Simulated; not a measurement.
## ZnSe (Stilleite, F-43m): in-plane stress against strain, fitted and tested on a withheld row

System: ZnSe (Stilleite, F-43m), 1 Zn and 1 Se in the cell. From the study “ZnSe (Stilleite, F-43m): modes against biaxial strain in the (111) plane”.

Method: DFT LDA, scalar-relativistic, plane waves, PAW; PAW set soft_1. Settings shared by all rows: cutoff 420 eV. The PAW files were made for PBE; the program adapts parts of them to the functional of the run, but their partial waves stay those of PBE, an approximation that was not tested in this session. Only the zone centre was solved, so an instability at another wavevector cannot show here.

Stress is positive in compression; energies are extrapolated to zero smearing, and E0 is that at rest; the axis is the normal of the plane; the edges not held and the atoms are relaxed in each cell.

The table, with one value held back:

```tsv
strain (%)	in-plane stress (GPa)
-4	6.34
-3	4.65
-2	3.02
-1	1.47
0	0.00
1	?
2	-2.70
3	-3.92
4	-5.04
```

**Question.** What in-plane stress should the row at strain = 1 % hold? Fit a suitable law to the other rows.

**Law.** Hooke's law makes the stress proportional to the strain at first, and higher-order elasticity bends the line, so a cubic is fitted; stress is positive in compression. In symbols, σ = c0 + c1 x + c2 x² + c3 x³, x in %, with in-plane stress in GPa.

**Fit.** Least squares on 8 rows gives c0 = -0.0022445, c1 = -1.4336, c2 = 0.040763 and c3 = 6.8161e-4.

```tsv
strain (%)	computed	fit	computed − fit
-4	6.34	6.341	-0.001
-3	4.65	4.647	0.003
-2	3.02	3.023	-0.003
-1	1.47	1.471	-0.001
0	0.00	-0.002	0.002
2	-2.70	-2.701	0.001
3	-3.92	-3.918	-0.002
4	-5.04	-5.041	0.001
```

The slope at zero strain gives a biaxial modulus of −100 c1 = 143 GPa in the (111) plane.

**Prediction.** At strain = 1 % the law predicts -1.394 GPa. The computed value is -1.39 GPa, within one unit of its last digit of the prediction. The row lies between fitted rows, so this is an interpolation. The miss is of the size of the rounding of the printed values.

Wall times in the study that this comes from, which may hold more runs than are used here (LDA, ZnSe, 2 atoms, cutoff 420 eV), all on 4 threads of Arm Neoverse V2, shared host:

| run | k-mesh | runs | wall time |
| --- | --- | --- | --- |
| cell relaxation | 8×8×8 | 1 | 3.3 s |
| cell relaxation | 12×12×12 | 9 | 3.2 to 20 s each |
| DFPT phonons | 12×12×12 | 9 | 46 to 64 s each |

[Logs are printed without paths, hosts, clocks, repeated set-up lines and the standing remarks that a program may print on its own settings, such as how far it seeks lower states.]

[Hosts, paths, dates, database ids (printed as entryN), source tags and the programs' standing remarks are cut or masked in the printed files.]
